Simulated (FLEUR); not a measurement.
# Energy mapping worked by hand: GdSe

Can a spin model with one coupling foretell the energy of a further order of GdSe?

Program: FLEUR MaX-R8.1. Level of theory: PBE with U = 6.7 eV, J = 0.7 eV on Gd f; all-electron FLAPW, Dirac cores, scalar-relativistic bands. Results are calculated unless marked as measured.

## (1) The structure

The structure is cubic, space group Fm-3m (No. 225). The conventional cell has a = 5.771 Å, b = 5.771 Å, c = 5.771 Å, α = 90.00°, β = 90.00°, γ = 90.00°. Gd has 6 Se at 2.89 Å nearest. Nearest to Se lie 6 Gd at 2.89 Å. Farther neighbours and most contacts between anions are not listed.

As a file:

```xyz
2
Lattice="0.0000 2.8855 2.8855 2.8855 0.0000 2.8855 2.8855 2.8855 0.0000" Properties=species:S:1:pos:R:3 pbc="T T T"
Gd    0.0000    0.0000    0.0000
Se    2.8855    2.8855    2.8855
```

## (2) The parallel order

All energies count from this run. The U counters the self-interaction that shrinks the moments of a localised shell.

The file n_mmp_mat seeds the f occupations with whole cubic orbitals by Hund's first rule, so that the U acts from the first pass. inpgen writes inp.xml from crystal.txt; cutoffs, mixing, functional, smearing and local orbitals are then set in the file. The k list default-1 (kpts.xml, not shown) is a Γ-centred 6×6×6 mesh; where the ranks do not divide the number of points, some are split in two of half the weight.

The input, inp.xml:

```
<?xml version="1.0" encoding="UTF-8" standalone="no"?>
<fleurInput fleurInputVersion="0.39">
   <comment>
      GdSe
   </comment>
   <calculationSetup>
      <cutoffs Kmax="3.6" Gmax="10.8" GmaxXC="10.8" numbands="0"/>
      <scfLoop itmax="130" minDistance="0.0001" maxIterBroyd="15" imix="Anderson" alpha="0.05" precondParam="0.0" spinf="2.0" sdNocoIR="T"/>
      <coreElectrons ctail="T" frcor="F" kcrel="0" coretail_lmax="0"/>
      <xcFunctional name="pbe" relativisticCorrections="F"/>
      <magnetism jspins="2"/>
      <soc l_soc="F" theta="0.0" phi="0.0" spav="F"/>
      <expertModes spex="0" secvar="F"/>
      <geometryOptimization l_f="F" forcealpha="1.0" forcemix="BFGS" epsdisp="0.00001" epsforce="0.00001"/>
      <ldaU l_linMix="F" mixParam="0.05" spinf="1.0"/>
   </calculationSetup>
   <cell>
      <bzIntegration valenceElectrons="34.0" mode="hist" fermiSmearingEnergy="0.00183747">
         <kPointListSelection listName="default-1"/>
         <xi:include xmlns:xi="http://www.w3.org/2001/XInclude" href="kpts.xml"> </xi:include>
      </bzIntegration>
      <xi:include xmlns:xi="http://www.w3.org/2001/XInclude" href="sym.xml"> </xi:include>
      <bulkLattice scale="1.0">
         <bravaisMatrix>
            <row-1>    0.0000000000000000     5.4528047325332993     5.4528047325332993</row-1>
            <row-2>    5.4528047325332993     0.0000000000000000     5.4528047325332993</row-2>
            <row-3>    5.4528047325332993     5.4528047325332993     0.0000000000000000</row-3>
         </bravaisMatrix>
      </bulkLattice>
   </cell>
   <atomSpecies>
      <species name="Gadolinium7.000" element="Gd" atomicNumber="64">
         <mtSphere radius="2.66" gridPoints="879" logIncrement="0.015"/>
         <atomicCutoffs lmax="10" lnonsphr="8"/>
         <electronConfig flipSpins="F">
            <coreConfig>(1s1/2) (2s1/2) (2p1/2) (2p3/2) (3s1/2) (3p1/2) (3p3/2) (4s1/2) (3d3/2) (3d5/2) (4p1/2) (4p3/2) (4d3/2) (4d5/2)</coreConfig>
            <valenceConfig>(5s1/2) (5p1/2) (5p3/2) (6s1/2) (4f5/2) (4f7/2) (5d3/2) (5d5/2)</valenceConfig>
            <stateOccupation state="(4f5/2)" spinUp="2.5" spinDown="0.5"/>
            <stateOccupation state="(4f7/2)" spinUp="4.0" spinDown="0.0"/>
            <stateOccupation state="(5d3/2)" spinUp="0.4" spinDown="0.0"/>
            <stateOccupation state="(5d5/2)" spinUp="0.6" spinDown="0.0"/>
         </electronConfig>
         <energyParameters s="6" p="6" d="5" f="4"/>
         <ldaU l="3" U="6.7" J="0.7" l_amf="F"/>
         <lo type="SCLO" l="0" n="5" eDeriv="0"/>
         <lo type="SCLO" l="1" n="5" eDeriv="0"/>
      </species>
      <species name="Selenium (Se)" element="Se" atomicNumber="34">
         <mtSphere radius="2.66" gridPoints="879" logIncrement="0.014"/>
         <atomicCutoffs lmax="10" lnonsphr="8"/>
         <electronConfig flipSpins="F">
            <coreConfig>(1s1/2) (2s1/2) (2p1/2) (2p3/2) (3s1/2) (3p1/2) (3p3/2)</coreConfig>
            <valenceConfig>(4s1/2) (3d3/2) (3d5/2) (4p1/2) (4p3/2)</valenceConfig>
            <stateOccupation state="(4p1/2)" spinUp="0.666667" spinDown="0.666667"/>
            <stateOccupation state="(4p3/2)" spinUp="1.333333" spinDown="1.333333"/>
         </electronConfig>
         <energyParameters s="4" p="4" d="3" f="4"/>
      </species>
   </atomSpecies>
   <atomGroups>
      <atomGroup species="Gadolinium7.000">
         <relPos label="                   1">.0000000000 .0000000000 .0000000000</relPos>
         <force calculate="T" relaxXYZ="TTT"/>
      </atomGroup>
      <atomGroup species="Selenium (Se)">
         <relPos label="                   2">1.000/2.000 1.000/2.000 1.000/2.000</relPos>
         <force calculate="T" relaxXYZ="TTT"/>
      </atomGroup>
   </atomGroups>
   <output dos="F" band="F" slice="F">
      <bandDOS minEnergy="-.5*Htr" maxEnergy="0.5*Htr" sigma="0.015" storeEVData="T"/>
      <plotting iplot="0" polar="F">
         <plot TwoD="T" vec1="  1.0  0.0  0.0" vec2="  0.0  1.0  0.0" vec3="  0.0  0.0  1.0" zero="  0.0  0.0  0.0" file="plot"/>
      </plotting>
      <moessbauerParams electricFieldGradient="F" isomerShift="F" coreHyperfine="F" valenceHyperfine="F"/>
   </output>
</fleurInput>
```

The input, crystal.txt:

```
GdSe
&input film=F cartesian=F /
0.00000000000  2.88550000000  2.88550000000
2.88550000000  0.00000000000  2.88550000000
2.88550000000  2.88550000000  0.00000000000
1.8897261246
1.0 1.0 1.0

2
64 0.00000000000  0.00000000000  0.00000000000 : 7.000
34 0.50000000000  0.50000000000  0.50000000000

&kpt div1=6 div2=6 div3=6 gamma=T /
```

Started as:

```bash
> OMP_NUM_THREADS=1 inpgen -f crystal.txt > inpgen.log  # inp.xml is then edited as shown
> OMP_NUM_THREADS=1 mpirun -n 4 fleur_MPI > fleur.log
```

Log:

```text
Welcome to FLEUR        (www.flapw.de)
      MaX-Release 8.1          (www.max-centre.eu)

 ========== k-point set info ==========
 Selected k-point list: default-1
 k-point list type: mesh
 6 x 6 x 6
 Number of k points: 16

 [... set-up left out ...]
 Iteration:     1   Distance:      22.48917726 me/bohr^3
 Iteration:     2   Distance:      21.42926463 me/bohr^3
 Iteration:     3   Distance:       3.05825645 me/bohr^3
 Iteration:     4   Distance:       0.95152559 me/bohr^3
 Iteration:     5   Distance:       0.90164736 me/bohr^3
[...]
[... left out ...]
            <freeEnergy value="-13710.8809878135"/>
            <extrapolationTo0K value="-13710.8808349418"/>
         </totalEnergy>
         [... left out ...]
         <ldaUDensityMatrixConvergence>
            <distance spin="1" distance="0.000000"/>
            <distance spin="2" distance="0.000000"/>
         </ldaUDensityMatrixConvergence>
         <densityConvergence units="me/bohr^3">
            <chargeDensity spin="1" distance="0.0000533379"/>
            <chargeDensity spin="2" distance="0.0000521050"/>
            <overallChargeDensity distance="0.0000672283"/>
            <spinDensity distance="0.0000812409"/>
         </densityConvergence>
      </iteration>
```

It took 13 s on 4 MPI ranks of Intel Xeon Platinum 8488C (Sapphire Rapids), shared host; peak memory 0.27 GiB.

Spin moment in the muffin-tin sphere by atom:

| atom | spin moment in the muffin-tin sphere (μB) |
| --- | --- |
| Gd1 | 7.08 |
| Se2 | -0.04 |

Read from the output:

```yaml
free_energy: -373092.0783 eV
program_s_band_gap_on_this_mesh_in_a_metal_only_a_level_spacing: 0.04242 eV
magnetization: 7.127 μB
final_state: ferromagnetic
```

After 18 cycles the largest moment stands at 7.08 μB.

## (3) The orders used for the fit

The other orders were run with the same settings, on meshes that hold the same points. Free energies are divided by the number of Gd atoms; q is in fractions of the reciprocal vectors of the first run's cell.

| order | atoms | mesh | free energy (eV) | eV per Gd | largest moment (μB) |
| --- | --- | --- | --- | --- | --- |
| F + | 2 | 6×6×6 | -373092.0783 | -373092.0783 | 7.08 |
| AF q=(0,0,1/2) +- | 4 | 6×6×3 | -746184.2559 | -373092.1280 | 7.22 |

## (4) Counting neighbours

With E = −Σ J e_i·e_j over ordered pairs of unit vectors, turning a neighbour from parallel to opposed costs 2J a Gd atom. So an order lies 2 Σ n J over the parallel one, n being the opposed neighbours in each shell.

| shell | distance (Å) | neighbours | opposed in AF q=(0,0,1/2) +- | opposed in AF q=(0,1/2,1/2) +- |
| --- | --- | --- | --- | --- |
| J1 | 4.08 | 12 | 6 | 8 |
| J2 | 5.77 | 6 | 6 | 0 |

Only J1 is kept.

## (5) Solving

```
2 × 6 × J1 = -49.6 meV    (AF q=(0,0,1/2) +-)
J1 = -4.13 meV
```

## (6) The test

The couplings now give the orders that were left out:

```
2 × 8 × (-4.13) = -66.1 meV    (AF q=(0,1/2,1/2) +-)
```

The runs themselves:

| order | atoms | mesh | free energy (eV) | eV per Gd | largest moment (μB) | over the parallel order (meV) | foretold (meV) |
| --- | --- | --- | --- | --- | --- | --- | --- |
| AF q=(0,1/2,1/2) +- | 4 | 6×3×6 | -746184.1950 | -373092.0975 | 7.14 | -19.1 | -66.1 |

## (7) One more shell

One try is to add the next shell, though changing moments can also cause the miss. Both differences then fix both couplings, and no order is left for a test.

```
2 × 6 × J1 + 2 × 6 × J2 = -49.6 meV    (AF q=(0,0,1/2) +-)
2 × 8 × J1 = -19.1 meV    (AF q=(0,1/2,1/2) +-)
J1 = -1.19 meV
J2 = -2.94 meV
```

## (8) Outcome

| Property | Result |
| --- | --- |
| effective coupling of the reversed pairs, counted on J1 (Gd–Gd at 4.08 Å) | -4.13 meV |
| largest miss on the orders left out | 47 meV |
| J1 with two shells | -1.19 meV |
| J2 with two shells | -2.94 meV |

In words: The model misses the order left out by 47 meV, 95 % of the largest distance from the parallel order, so it fails: these couplings alone don't describe the crystal. With the next shell added the couplings are J1 = -1.19 and J2 = -2.94 meV, untested. The largest moments of the orders differ by 2.0 % of the greatest. One difference fixes one number: it sums all reversed shells and need not be the coupling of the nearest one, even in sign. The f shell is half filled, so the spin-only picture is fair.

[Logs and program files are shortened in this print: banners, set-up blocks, solver, clock and traceback lines can be left out without a mark of their own.]

[Logs are printed without paths, hosts, clocks, repeated set-up lines and the standing remarks that a program may print on its own settings, such as how far it seeks lower states.]

[Hosts, paths, dates, database ids (printed as entryN), source tags and the programs' standing remarks are cut or masked in the printed files.]

[Where a cell is said to come from a database of computed structures, the database is the Materials Project.]
